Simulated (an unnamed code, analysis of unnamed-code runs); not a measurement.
# SiO2 (P3_121): H_O, q = 0, part 2 of 2

One charge state (0) of a hydrogen on a lattice site in SiO2 (P3_121), run in a cell of 72 host atoms with 1 O taken out and 1 H put in.

unnamed code; plane-wave PAW DFT, r2SCAN; relaxation and single points of a defect supercell.

So far: Starting point; Relaxation, r2SCAN.

### Step 3. Levels and charges at this geometry

Level of this step: plane-wave PAW DFT, r2SCAN; single point of a neutral defect supercell on the structure relaxed with r2SCAN (unnamed code).

This run also reports how far each state near the gap is spread, and the spin density at the nuclei.

q0_M1.point/input.yaml

```yaml
crystal:
  checkpoint: "../q0_M1.relax_smeared.run"
  host: checkpoint
basis:
  ecutwfc: 500
  xc_grid: 2
hamiltonian:
  xc: r2scan
kpoints:
  mp_grid: { grid: [1, 1, 1] }
magnetization:
  spin_polarized: true
  initial_magnetization: 1
  spin_locking: { lock_magnetization: hard }
scf:
  occupations: { method: fermi_dirac, width: 0.01 }
  max_iter: 100
output:
  forces: true
  eigenvalues: true
  charged_corrections:
    epsilon: [2.48, 2.48, 2.52]
    static_epsilon: [4.62, 4.62, 4.84]
    defect_position: [0.293448, 0.428007, 0.558907]
  eigenstates: { localisation: true }
  populations: true
  efg: {}
  band_densities: [{ bands: [v1, v1] }, { bands: [c1, c1] }]
  write_density: true
  write_potential: true
  volumetric_format: npy
  elf: true
checkpoint:
  read: "../q0_M1.relax_smeared.run"
  write: "../q0_M1.point.run"
  compress: false
  write_wavefunctions: false
  write_every: 100000
```

Run with:

```console
> dft run input.yaml --threads 4 --pin off --max-ram 14131MiB --backend cpu --events-out ev --progress --plain --runs-dir out
```

Numbers of over 12 decimals in the logs are rounded to 6 here.

What it wrote:

```text
[...]
crystal.checkpoint: the structure is that of <dir>, a `relax` run, at its step 18: its result, under r2scan at a charge of 0 e; 72 atoms read, 0 with a starting moment; crystal.structure_sha256 for this input is
[...]
Crystal: 72 atoms, lattice volume = 908.186 Å³
Basis set: ecut = 500 eV, 23025 PW (Γ), exchange–correlation on 144×144×160 points (8 copies of the dense FFT grid, shifted against one another)
Bands: 262, of which v1, the nominal top of the filled ones, is band 190 counted from 1 (189 counted from 0)
Symmetry: 1 space group operations
[...]
k-points: 1
[...]
Stability of the state it starts from, as read at its close in the collinear treatment: not read, because the mixer in use, unlike msr1, does not test its closes by its own steps (another_mixer); its run was given moments
Starting moments: Σ|m| = 1 μB on 72 of 72 sites; this step starts from the density that it was given
[...]
SCF iter   1: F=—  HF=-42165.119467 eV  |F-HF|=—  |Δ(HF+E_count)|=         —  Δρ=6.90e-7 (↑6.90e-7 ↓6.88e-7)  dr2=2.12e-8  dr2_τ=1.48e-10  dr2_m=7.03e-12  M=1.000 μB ∫|m|=1.090 μB  β_m=1.20  ethr=1.78e-11  ⟨swp⟩=3.5  Hψ=1253  notcnv=0
[...]
SCF iter   2: F=-42165.119467 eV  HF=-42165.119467 eV  |F-HF|=5.70e-9  |Δ(HF+E_count)|=   3.90e-9  Δρ=5.17e-7 (↑5.17e-7 ↓5.16e-7)  dr2=1.26e-8  dr2_τ=8.74e-11  dr2_m=4.73e-13  M=1.000 μB ∫|m|=1.090 μB  ethr=5.61e-12  ⟨swp⟩=6.5  Hψ=2318  notcnv=0
SCF 1 converged in 2 iterations: F = -42165.119467 eV  dr2 = 1.26e-8
[...]
this state was not tested for a lower state beside it, because the mixer in use, unlike msr1, does not test its closes by its own steps (another_mixer; see scf.mixing.algorithm and scf.lower_state_search)
SCF converged after 2 iterations
Magnetization: 1.0000 μB (190.0000 up, 189.0000 down)
Absolute magnetization: 1.0951 μB (∫|ρ↑−ρ↓|, with the PAW one-centre terms)
[...]
Per-site moments (μB) at R_I (Å): [(4.162926285178861e-5, 0.663561), (0.000126823, 0.664674), (4.654136903962927e-6, 0.665584), [... 69 left out ...]
Free energy (F): -42165.119467 eV
[...]
Internal energy: -42165.119467 eV  (E = F + TS)
E sigma→0 (E₀):  -42165.119467 eV
Fermi energy:    6.839974 (↑ 7.200308, ↓ 4.965381) eV
[...]
--- Forces (eV/Å), atoms counted from 1 ---
  atom   1  Si    -0.00135806    -0.00013039    -0.00116348
  atom   2  Si     0.00105305    -0.00114546    -0.00005568
  [... 3 atoms left out ...]
  atom   6  O      0.00151724    -0.00094060    -0.00127802
  atom   7  O     -0.00039719     0.00126130     0.00140483
  [... 4 atoms left out ...]
  atom  12  Si     0.00052716     0.00315043    -0.00041906
  atom  13  O     -0.00183586     0.00132116    -0.00029394
  [... 3 atoms left out ...]
  atom  17  O      0.00114070    -0.00122968    -0.00023992
  atom  18  H     -0.00132329    -0.00245661    -0.00380493
  [... 9 atoms left out ...]
  atom  28  Si    -0.00166182    -0.00198485     0.00417844
  [... 2 atoms left out ...]
  atom  31  O      0.00086429     0.00218179    -0.00182083
  atom  32  O      0.00070569     0.00155593    -0.00050097
  [... 9 atoms left out ...]
  atom  42  O      0.00362325     0.00114899     0.00045478
  [... 30 atoms left out ...]
  max |Σ_I F_I| component: 2.86e-3 eV/Å
--- PAW observables at the nuclei: V_zz in 10²¹ V/m², potentials from the cell's mean, atoms counted from 1 ---
  [... 10 lines on atoms farther from the defect left out ...]
  atom   6  O  V_zz =    +8.567106   η = 0.2315   by run symmetry: allowed
            electrostatic potential = -619.458554 V   contact ρ = 2149.238347 e/Å³   contact ρ_s (e/Å³): all electrons +1.168230, valence +1.211124
  atom   7  O  V_zz =    +8.377183   η = 0.4050   by run symmetry: allowed
[...]
atom  12  Si V_zz =    -1.904676   η = 0.4091   by run symmetry: allowed
[...]
atom  13  O  V_zz =    +8.843313   η = 0.1871   by run symmetry: allowed
[...]
atom  17  O  V_zz =    +8.710564   η = 0.2298   by run symmetry: allowed
[...]
atom  18  H  V_zz =    +1.143590   η = 0.0620   by run symmetry: allowed
[...]
atom  28  Si V_zz =    -2.248505   η = 0.5501   by run symmetry: allowed
[...]
atom  31  O  V_zz =    +8.366822   η = 0.2644   by run symmetry: allowed
[...]
atom  32  O  V_zz =    +8.451303   η = 0.2288   by run symmetry: allowed
[...]
atom  42  O  V_zz =    +8.983368   η = 0.2592   by run symmetry: allowed
[...]
--- Band table (eV) ---
[...]
--- Löwdin populations: 72 sites ---
  site symbol       q [e]    m [muB]
     0     Si      2.1384     0.0009
     1     Si      2.1471     0.0035
  [... 3 atoms left out ...]
     5      O      6.8149     0.0437
     6      O      6.8058     0.0548
  [... 4 atoms left out ...]
    11     Si      2.5745     0.6370
    12      O      6.8120     0.0247
  [... 3 atoms left out ...]
    16      O      6.8164     0.0078
    17      H      1.1712    -0.0372
  [... 9 atoms left out ...]
    27     Si      2.3884     0.1407
  [... 2 atoms left out ...]
    30      O      6.8151     0.0200
    31      O      6.8203     0.0115
  [... 9 atoms left out ...]
    41      O      6.8239    -0.0006
  [... 30 atoms left out ...]
  spilling = 0.013584 (of n_electrons = 379.000000)
--- Band densities, each state counted as filled ---
  window                                       electrons  max residual (eV)  cut levels
  bands: [v1, v1]                    1.000000 + 1.000000             3.2e-5           0
  bands: [c1, c1]                    1.000000 + 1.000000             1.3e-5           0
```

Elapsed: 30 s, on 4 threads of Arm Neoverse V1, shared host; peak memory 2 GiB; 1.9 min of CPU time.

From eigenstates.tsv, first k-point; energies on the run's zero. The participation number counts the atoms that a state is spread over, of 72; bands count from 0.

```tsv
spin	band	energy (eV)	occupation	participation	largest share on	share
down	183	1.785	1.00	31.7	O70	0.07
down	184	1.817	1.00	29.6	O53	0.06
down	185	1.874	1.00	35.5	O53	0.06
down	186	1.906	1.00	33.7	O45	0.06
down	187	1.927	1.00	39.4	O6	0.04
down	188	1.960	1.00	35.5	O5	0.06
down	189	7.971	0.00	5.7	Si12	0.34
down	190	8.739	0.00	66.3	Si12	0.03
down	191	10.238	0.00	24.4	H18	0.15
down	192	10.440	0.00	14.8	H18	0.21
down	193	10.697	0.00	52.8	O49	0.04
up	184	1.812	1.00	28.4	O53	0.06
up	185	1.870	1.00	36.4	O53	0.06
up	186	1.901	1.00	34.0	O45	0.05
up	187	1.917	1.00	39.0	O52	0.05
up	188	1.951	1.00	35.8	O5	0.06
up	189	5.709	1.00	4.8	Si12	0.37
up	190	8.691	0.00	67.2	O63	0.02
up	191	9.978	0.00	15.0	H18	0.20
up	192	10.107	0.00	10.2	H18	0.26
up	193	10.677	0.00	54.7	O54	0.04
up	194	10.864	0.00	46.7	O44	0.05
```

Under r2SCAN at the zone centre alone, the highest filled state is spin up, spread over 5 of 72 atoms, and the lowest empty one, 2.26 eV above it, is spin down, spread over 6 of 72 atoms.

Valence electrons by atom (Löwdin), nearest atoms first, with the excess over far atoms of the same element, which can also hold differences between inequivalent host sites (the log counts sites from 0):

```tsv
atom	distance from the centre (Å)	electrons	excess
H18	0.37	1.171	-
Si12	1.72	2.575	0.437
Si28	1.85	2.388	0.251
O13	2.54	6.812	-0.011
O32	2.73	6.820	-0.003
O7	2.79	6.806	-0.017
O17	2.80	6.816	-0.007
O6	2.87	6.815	-0.008
```

The largest moments in the atoms' spheres: Si12 0.10, O7 0.05, O6 0.05, O13 0.03, Si28 0.03, O31 0.02 μB.

Contact couplings A = (2/3) μ0 ge μB gN μN ρs / (2S h), for each element's most abundant magnetic isotope:

```tsv
atom	isotope	distance from the centre (Å)	contact spin density (e/Å³)	A (MHz)
Si12	29Si	1.72	10.0	-1323.1
Si28	29Si	1.85	3.06	-403.1
O6	17O	2.87	1.17	-104.9
O13	17O	2.54	0.809	-72.7
O7	17O	2.79	0.671	-60.3
H18	1H	0.37	-0.0438	-29.0
Si38	29Si	4.37	0.202	-26.6
Si10	29Si	4.05	0.196	-25.8
O32	17O	2.73	0.243	-21.8
O31	17O	2.87	0.198	-17.8
```

Spin density in the bc plane at fractional x = 0.293, through the centre, with atoms of Si and O and H within 0.45 Å of it.

Ten even steps from '_' (-0.02 e/Å³) to '@' (0.32 e/Å³), each cell a mean:
```
________________________________________________________
________________________________________________________
________________________________________________________
________________________________________________________
________________________________________________________
________________________________________________________
________________________________________________________
________________________........________________________
________________________..::--::..______________________
________________..::..____..--::..______________________
______________..==**++::____....________________________
______________..--@@@@==..______________________________
________________::##%%==..______________________________
________________..----::..______________________________
__________________......________________________________
________________________________________________________
________________________________________________________
________________________________________________________
________________________________________________________
________________________________________________________
________________________________________________________
________________________________________________________
________________________________________________________
________________________________________________________
```
Columns run along b (9.8 Å), rows up along c (10.8 Å). Atoms in or near the plane, at fractional coordinates: Si at (0.27, 0.00), O at (0.43, 0.06), Si at (0.26, 0.49), H at (0.45, 0.57), Si at (0.76, 0.00), O at (0.93, 0.05), Si at (0.77, 0.50), O at (0.94, 0.56).

Electrostatic potential energy in the bc plane at fractional x = 0.293, through the centre, with atoms of Si and O and H within 0.45 Å of it. With pseudopotentials it is smooth inside the atoms' cores, unlike the true potential.

Ten even steps from '_' (-45 eV) to '@' (10 eV), each cell a mean:
```
@@@@@@@@@@##--____::**%%@@@@@@@@@@@@@@##--____::##%%@@@@
@@@@@@@@@@%%##++++**%%@@@@@@@@@@@@@@@@%%##++++**%%@@@@@@
@@@@@@@@@@@@@@%%%%@@@@@@@@@@@@@@@@@@@@@@@@%%%%@@@@@@@@@@
@@@@@@@@@@@@@@@@@@@@@@@@@@@@@@@@@@@@@@@@@@@@@@@@@@@@@@@@
%%##%%@@@@@@@@@@@@@@@@@@@@@@##++**@@@@@@@@@@@@@@@@@@@@@@
**++##@@@@@@@@@@@@@@@@@@@@@@**==++%%@@@@@@@@@@@@@@@@@@%%
++==**%%@@@@@@@@@@@@@@@@@@%%**==++##%%@@@@@@@@@@@@@@%%##
..__--##%%@@@@@@@@@@@@@@%%##==::--**%%@@@@@@@@@@@@@@%%++
--::==##%%%%@@@@@@@@@@@@%%%%**==++##%%@@@@@@@@@@@@@@##**
****##%%%%%%%%%%%%@@@@%%++++%%%%%%%%@@%%%%%%##%%%%==::--
**@@@@@@@@%%**====**%%%%++++%%@@@@@@@@%%**--::==++..__..
@@@@@@@@%%**..____::##@@@@@@@@@@@@@@@@##--______++==--++
@@@@@@@@%%**..____::##@@@@@@@@@@@@@@@@%%==..__::**%%@@@@
@@@@@@@@@@%%++----**%%@@@@@@@@@@@@@@@@%%##**++**%%@@@@@@
@@@@@@@@@@@@%%%%%%%%@@@@@@@@@@@@@@@@@@@@@@@@@@@@@@@@@@@@
@@@@@@@@@@@@@@@@@@@@@@@@@@@@@@@@@@@@@@@@@@@@@@@@@@@@@@@@
@@@@@@@@@@@@@@@@@@@@@@@@@@@@##**##@@@@@@@@@@@@@@@@@@@@@@
####%%@@@@@@@@@@@@@@@@@@@@%%++==**@@@@@@@@@@@@@@@@@@@@%%
++++**%%@@@@@@@@@@@@@@@@%%##++==**%%@@@@@@@@@@@@@@@@%%##
..__--##@@@@@@@@@@@@@@@@%%++....==##@@@@@@@@@@@@@@@@##==
....==##%%%%@@@@@@@@@@%%##++::::++##%%@@@@@@@@@@@@@@##++
****##%%####%%%%##%%##--..--**####%%%%%%%%%%%%%%##==--==
##%%@@@@@@%%++--::====..__::##@@@@@@@@%%**----++++..__::
@@@@@@@@@@##::____..++====**@@@@@@@@@@##::____..++--::++
```
Columns run along b (9.8 Å; values clipped at the 3rd and 97th percentile), rows up along c (10.8 Å). Atoms in or near the plane, at fractional coordinates: Si at (0.27, 0.00), O at (0.43, 0.06), Si at (0.26, 0.49), H at (0.45, 0.57), Si at (0.76, 0.00), O at (0.93, 0.05), Si at (0.77, 0.50), O at (0.94, 0.56).

ELF of down spins in the bc plane at fractional x = 0.293, through the centre, with atoms of Si and O and H within 0.45 Å of it. It is the smooth field of the valence electrons, not physical close to the nuclei.

Ten even steps from '0' (0.04 × 1e-1) to '9' (9.98 × 1e-1), each cell a mean:
```
4100122100356530001232114676
0000123211011000001232111111
1110001111000023200011110000
6652000000001477641000000014
8875200000002688863000000036
8876200000002688863000000036
7774100000001367741010000014
2222344310023322223453100122
3125777520389973136675103676
7325777631599996235675237777
7312466422799996112342158636
7300121111589983001221027778
4100232110123410002343103566
0001232111100000001333110111
0000011122100122100111110000
4420000011001577530000000003
7753000000003688762000000036
7874100000003688762000000146
7752111000001477631000000025
2322455200122222223442000112
2026777411567631256764014665
6236777514776872257774147778
7313566316864773135552168647
7200221113777862001211047778
```
Columns run along b (9.8 Å), rows up along c (10.8 Å). Atoms in or near the plane, at fractional coordinates: Si at (0.27, 0.00), O at (0.43, 0.06), Si at (0.26, 0.49), H at (0.45, 0.57), Si at (0.76, 0.00), O at (0.93, 0.05), Si at (0.77, 0.50), O at (0.94, 0.56).

From the caveats of place-levels on the r2SCAN run of this state at the zone centre alone, each cut to its opening words:

- charge 0 (1 μB): its only k-point is the zone centre, where a defect's energies can be off by tenths of an eV or more
- charge 0 (1 μB): its displacements don't fall off away from the defect: farther atoms stand 0.038 Å off the host's places
- charge 0 (1 μB): flagged: stability check not made

### Step 4. Outcome

* charge: 0
* total moment: 1.00 μB, locked in the input
* energy gained in the first finished relaxation of this state as set up: 3.55 eV, from the randomly displaced start
* largest displacement from the ideal sites: 0.36 Å
* neighbours of H18: Si 1.50, Si 2.04, O 2.51, O 2.52, O 2.53, O 2.75 Å
* move of H18 off its site: 0.36 Å
* highest filled state at the first k-point: spin up, spread over 5 of 72 atoms
* lowest empty state at the first k-point: 2.26 eV above it, spin down, spread over 6 of 72 atoms
* largest contact hyperfine coupling: -1323 MHz (29Si, Si12)

What this shows: At charge 0 the cell relaxes by 3.55 eV from its start (a figure that depends in part on that start) in its first finished relaxation; after the last one (r2SCAN) atoms stand up to 0.36 Å from the ideal sites; at the first k-point the highest filled state is spread over 5 of 72 atoms and the lowest empty one lies 2.26 eV above it. place-levels (r2SCAN) holds charge 0 at 1 μB, and puts (+1/0) at 4.12 eV above the valence top, with a gap of 6.60 eV. The energy fell by 3.551 eV from the randomly displaced start; against the sites as typed, H18 ends farthest off, by 0.36 Å, once the mean shift is taken out. Limits: sampling at the zone centre alone can move energies of charged and open-shell states by tenths of an eV or more in cells of this size; r2SCAN makes the gap too small and tends to spread out bound carriers.

[Logs are printed without paths, hosts, clocks, repeated set-up lines and the standing remarks that a program may print on its own settings, such as how far it seeks lower states.]

[Hosts, paths, dates, database ids (printed as entryN), source tags and the programs' standing remarks are cut or masked in the printed files.]

[A defect's name tells the site on which it was built; relaxed atoms can leave that site.]

[For some hosts the program warned that the k-mesh of the response run may be too coarse for force constants and the static dielectric constant; such warnings are not shown here.]
